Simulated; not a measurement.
# Simulated XPS, UPS and emission spectra of NdB3H12, part 2 of 4

Aim: the valence spectrum of NdB3H12 from He I to hard X-rays, and which orbitals make each feature. Spin–orbit coupling is left out of the bands unless a step names it.

DFT, LDA, plane-wave PAW, default files, scalar-relativistic (the session's first sound run).

So far: The structure; Self-consistent run, DOS and bands.

In doubt: a part-filled 4f shell, where there is one, can sit in one of many states, so energies may not be the lowest and differences between runs may mislead.

### Step 2. Self-consistent run, DOS and bands (continued)

Maxima picked by a test of local sharpness, so broad peaks and shoulders can be missing; peaks within 0.45 eV of a curve's cut are left out. Valence peaks, by row:

```tsv
photon energy (eV)	binding energy (eV)	height (% of the maximum within 13 eV)	main shell	its share (%)
21.2	8.15	16.27	H 1s	67.93
21.2	7.9	15.94	H 1s	64.46
21.2	7.35	94.43	H 1s	58.46
21.2	3.15	100	H 1s	41.21
21.2	2.55	61.43	H 1s	48.85
21.2	2.15	98.16	H 1s	48.95
21.2	0.15	23.65	Nd 4f	92.38
100	17.95	6.909	Nd 5p	97.85
100	17	6.225	Nd 5p	97.34
100	7.3	6.764	B 2s	74.85
100	2.1	7.163	Nd 4f	70.81
100	0.2	100	Nd 4f	99.97
1487	17.95	113.2	Nd 5p	99.94
1487	17	101.5	Nd 5p	99.92
1487	7.35	8.888	B 2s	46.29
1487	3.1	4.885	Nd 5d	80.87
1487	2.1	7.007	Nd 4f	72.34
1487	0.2	100	Nd 4f	99.9
5950	17.95	1593	Nd 5p	99.99
5950	17	1428	Nd 5p	99.98
5950	8.15	8.074	Nd 6s	45.18
5950	7.95	7.462	Nd 6s	35.55
5950	7.35	37.87	Nd 5d	54.16
5950	3.7	15.8	Nd 5d	79.07
5950	3.5	15.66	Nd 5d	81.86
5950	3.1	22.74	Nd 5d	88.54
5950	2.15	14.97	Nd 5d	58.48
5950	0.2	100	Nd 4f	99.35
```

Shapes are the site's partial DOS without matrix elements, which overweights lines from ligand s bands. Table of intensity, B K by emission energy less the core level's binding energy, zero at the Fermi level; read off at these points:

emission energy less the core level's binding energy (eV), intensity, B K (% of the unpolarised maximum) and a bar:
```
   -19.00        0.0 
   -18.50        0.2 
   -18.00        1.7 #
   -17.50        0.5 
   -17.00        2.0 #
   -16.50        0.3 
   -16.00        0.0 
   -15.50        0.0 
   -15.00        0.0 
   -14.50        0.0 
   -14.00        0.0 
   -13.50        0.0 
   -13.00        0.0 
   -12.50        0.0 
   -12.00        0.0 
   -11.50        0.0 
   -11.00        0.0 
   -10.50        0.0 
   -10.00        0.0 
    -9.50        0.1 
    -9.00        0.1 
    -8.50        0.3 
    -8.00        1.0 
    -7.50        1.0 
    -7.00        0.5 
    -6.50        0.2 
    -6.00        0.2 
    -5.50        0.3 
    -5.00        0.6 
    -4.50        2.3 #
    -4.00       28.7 #########
    -3.50       77.6 #######################
    -3.12       99.7 ##############################
    -3.00       97.4 #############################
    -2.50       87.3 ##########################
    -2.22       93.7 ############################
    -2.00       70.7 #####################
    -1.50        5.9 ##
    -1.00        0.9 
    -0.50        0.6 
     0.00        0.6 
     0.50        0.2 
     1.00        0.1
```

Sums over each group's atoms; left-over states aren't shared out by site. Site centres, by row:

```tsv
group	element	shell	occupied states	centre of occupied part (eV)	centre up to the window's top (eV)
Nd1	Nd	6s	0.5707	-6.359	2.971
Nd1	Nd	5p	11.43	-17.46	-17.46
Nd1	Nd	5d	3.542	-4.108	3.145
Nd1	Nd	4f	6.821	-0.5075	0.969
B3	B	2s	4.799	-7.509	-2.359
B3	B	2p	16.07	-3.067	-0.01934
H9	H	1s	21.57	-4.268	-1.049
```

Shapes are the site's partial DOS without matrix elements, which overweights lines from ligand s bands. Emission peaks, by row:

```tsv
line	energy (eV)	height (%)
B K	-3.1	100
B K	-2.25	94.58
```

Table of broadened DOS, unweighted empty DOS by E, zero at the Fermi level; read off at these points:

E (eV), broadened DOS, unweighted empty DOS (states/eV/cell) and a bar:
```
    -0.93        0.0 
    -0.72        0.0 
    -0.42        0.2 
    -0.23        1.4 ##
    -0.03        5.0 #########
     0.07        7.7 #############
     0.28       12.4 #####################
     0.38       12.6 ######################
     0.57        7.8 #############
     0.78        2.2 ####
     1.07        0.1 
     1.27        0.5 #
     1.57        6.3 ###########
     1.77       14.0 ########################
     1.98       17.4 ##############################
     2.08       17.1 #############################
     2.27       13.7 ########################
     2.58        4.6 ########
     2.77        2.6 ####
     3.08        3.7 ######
     3.27        4.5 ########
     3.58        5.6 ##########
     3.77        6.6 ###########
     4.08        7.7 #############
     4.28        7.0 ############
     4.58        4.7 ########
     4.78        3.7 ######
     5.08        5.1 #########
     5.28        8.0 ##############
     5.58       11.4 ####################
     5.78       11.9 ####################
     6.08        8.6 ###############
     6.28        4.4 ########
     6.58        2.8 #####
     6.78        5.6 ##########
     7.08       12.3 #####################
     7.28       15.2 ##########################
     7.38       15.3 ##########################
     7.58       13.9 ########################
     7.78       12.5 ######################
     8.07       11.3 ###################
     8.28       10.7 ##################
```

Spin density in the ac plane at fractional y = 0.095, with atoms of H within 0.2 Å of it.

Ten even steps from '0' (-0.01 e/Å³) to '9' (0.67 e/Å³), each cell a mean:
```
61000000000000000000279
72000000000000000000024
22000000000000000000000
00000000000000000000000
00000000000000000000000
00000000000000000000000
00000000000000000000000
00000000000000000000000
00000000000000000000000
00000000000000000000000
00000000000000000000000
00000000000000000000000
00000000000000000000000
00000000000000000000000
00000000000000000000000
00000000000000000000000
00000000000000000000000
00000000000000000000000
00000000000000000000000
00000000000000000000000
00000000000000000000000
10000000000000000000023
30000000000000000000258
```
Columns run along a (8.1 Å), rows up along c (8.1 Å). Atoms in or near the plane, at fractional coordinates: H at (0.72, 0.90), H at (0.90, 0.28), H at (0.28, 0.72).

Electrostatic potential energy in the ac plane at fractional y = 0.095, with atoms of H within 0.2 Å of it. With pseudopotentials it is smooth inside the atoms' cores, unlike the true potential.

Values in eV, 12 rows by 16 columns, each cell a mean:
```
-28 -15  -1   3   4   5   5   6   6   5  -2 -17  -3  -3 -19 -28
-19 -12  -2   1   2   4   4   5   5   5   3 -12 -11   1  -3 -13
 -1  -1   1  -2 -11   0   4   5   5   5   5   4   2   2   2   1
  4   4   4   1 -19 -12   3   5   5   6   6   5   5   4   4   4
  5   5   5   5   4   3   4   5   6   6   6   6   5   4   5   5
  6   6   6   6   6   6   6   6   5   5   5   6   6   5   5   6
  6   6   6   6   6   6   6   6   6   5   4   5   5   5   6   6
  6   6   6   6   6   6   6   6   6   5   5   4   3   1  -2   4
  4   6   6   6   6   6   6   6   6   6   5   4   2  -3 -25 -10
  3   5   6   6   6   6   6   6   6   6   5   4   3   1  -2  -2
  0   3   5   6   6   6   6   6   6   6   5   4   1  -4  -8  -6
-17  -3   3   5   5   6   6   6   6   5   4   3   0  -9 -25 -26
```
Columns run along a (8.1 Å; values clipped at the 3rd and 97th percentile), rows up along c (8.1 Å). Atoms in or near the plane, at fractional coordinates: H at (0.72, 0.90), H at (0.90, 0.28), H at (0.28, 0.72).

ELF in the ac plane at fractional y = 0.095, with atoms of H within 0.2 Å of it. It is the smooth field of the valence electrons, not physical close to the nuclei.

Ten even steps from '_' (0.00 × 1e-1) to '@' (9.98 × 1e-1), each cell a mean:
```
%%**--__..________________**@@@@@@%%--::##%%%%
%%##==..........::----____--@@@@@@@@##::--##%%
####==..::----::--**##--____**@@@@@@@@++..--**
--==::..==##**====##%%##::__::**@@@@@@##::..::
______..##@@@@%%++++##%%++____::++####**--..__
______..##@@@@@@##==++**++..__..::======::....
________**@@@@@@@@**------..____--++++==::..__
________::%%@@@@@@##::..________--##%%##==..__
__________--%%@@@@##::__________..++%%%%**::__
____________::++**--______....____..==####--__
________________..______..==**--..____..::::__
________________________::##%%##--..__________
________________________::##%%%%++::::::..____
__________________________--**##++==++####==..
::__________________________::--====##@@@@@@##
**..__________________________..::--##@@@@@@@@
%%--____________________________..::**@@@@@@@@
@@--______________________________..--**@@@@@@
**::________________________________..::==**##
..____________________________________......::
..____________________________________::--==--
==..______________________::----..____--**####
%%==..__________________..++%%%%##::__==##%%%%
```
Columns run along a (8.1 Å), rows up along c (8.1 Å). Atoms in or near the plane, at fractional coordinates: H at (0.72, 0.90), H at (0.90, 0.28), H at (0.28, 0.72).

The spectra weight each projected shell by its atomic cross section (Dirac–Hartree–Slater) and angular factor, for unpolarised light with the analyser at 45° from the beam. Broadening, on top of any smearing of the DOS itself: a Gaussian of 0.15 eV and a Lorentzian of 0.05 eV plus 0 times the binding energy (full widths), Fermi edge at 77 K. Curves are cut 10 eV under the photon energy, above any shell that the free atom's threshold puts out of reach, or at the lower edge of the window: 11.2 eV at 21.2 eV, 19.4 eV at 100 eV, 19.4 eV at 1486.7 eV and 19.4 eV at 5950 eV. A star in tables and legends marks shells that hold the states left over by the projection (1.0 % of the filled ones), a stand-in for orbitals that the files don't project on. Dipole terms alone, which is rough above 3 keV; no background, satellites or final-state effects.

Share of each shell in the spectrum's area (%), by photon energy:

```tsv
shell	21.2 eV	100 eV	1486.7 eV	5950 eV
B 2s	4.4	5.7	2.0	0.8
B 2p	32.2	4.9	0.2	0.0
H 1s	46.5	4.2	0.2	0.0
Nd 5p	0.0	8.0	57.8	91.0
Nd 5d	13.4	0.4	6.4	3.6
Nd 4f	3.3	76.7	33.0	3.7
```

The DOS rests on a finite mesh, so a small value at the Fermi level is uncertain. At the Fermi level the DOS is 1.23 states/eV a cell, a small value.

Wall times in the study that this comes from, which may hold more runs than are used here (NdB3H12, 32 atoms, k-mesh 4×4×4, cutoff 420 eV, dense mesh 8×8×8), all on 4 threads of Intel Xeon Platinum 8581C at 2.10GHz (Emerald Rapids), shared host:

| run | level | runs | wall time |
| --- | --- | --- | --- |
| SCF, bands and DOS | LDA, spin-polarised | 2 | 55 s each |
| SCF, bands and DOS | LDA+U, spin-polarised | 1 | 58 s |
| SCF, bands and DOS | RPBE, spin-polarised | 1 | 53 s |
| SCF and DOS (altered settings) | LDA, spin-polarised | 1 | 4.6 min |

(Continued in part 3 of 4.)

[Logs are printed without paths, hosts, clocks, repeated set-up lines and the standing remarks that a program may print on its own settings, such as how far it seeks lower states.]

[Hosts, paths, dates, database ids (printed as entryN), source tags and the programs' standing remarks are cut or masked in the printed files.]

[Maps of the electrostatic potential energy from the program leave out the sawtooth potential of an applied field or a dipole correction, so their vacuum need not be flat; work functions include it.]

[Peak lists hold at most the 14 tallest peaks of each spectrum; further lines can be left out.]
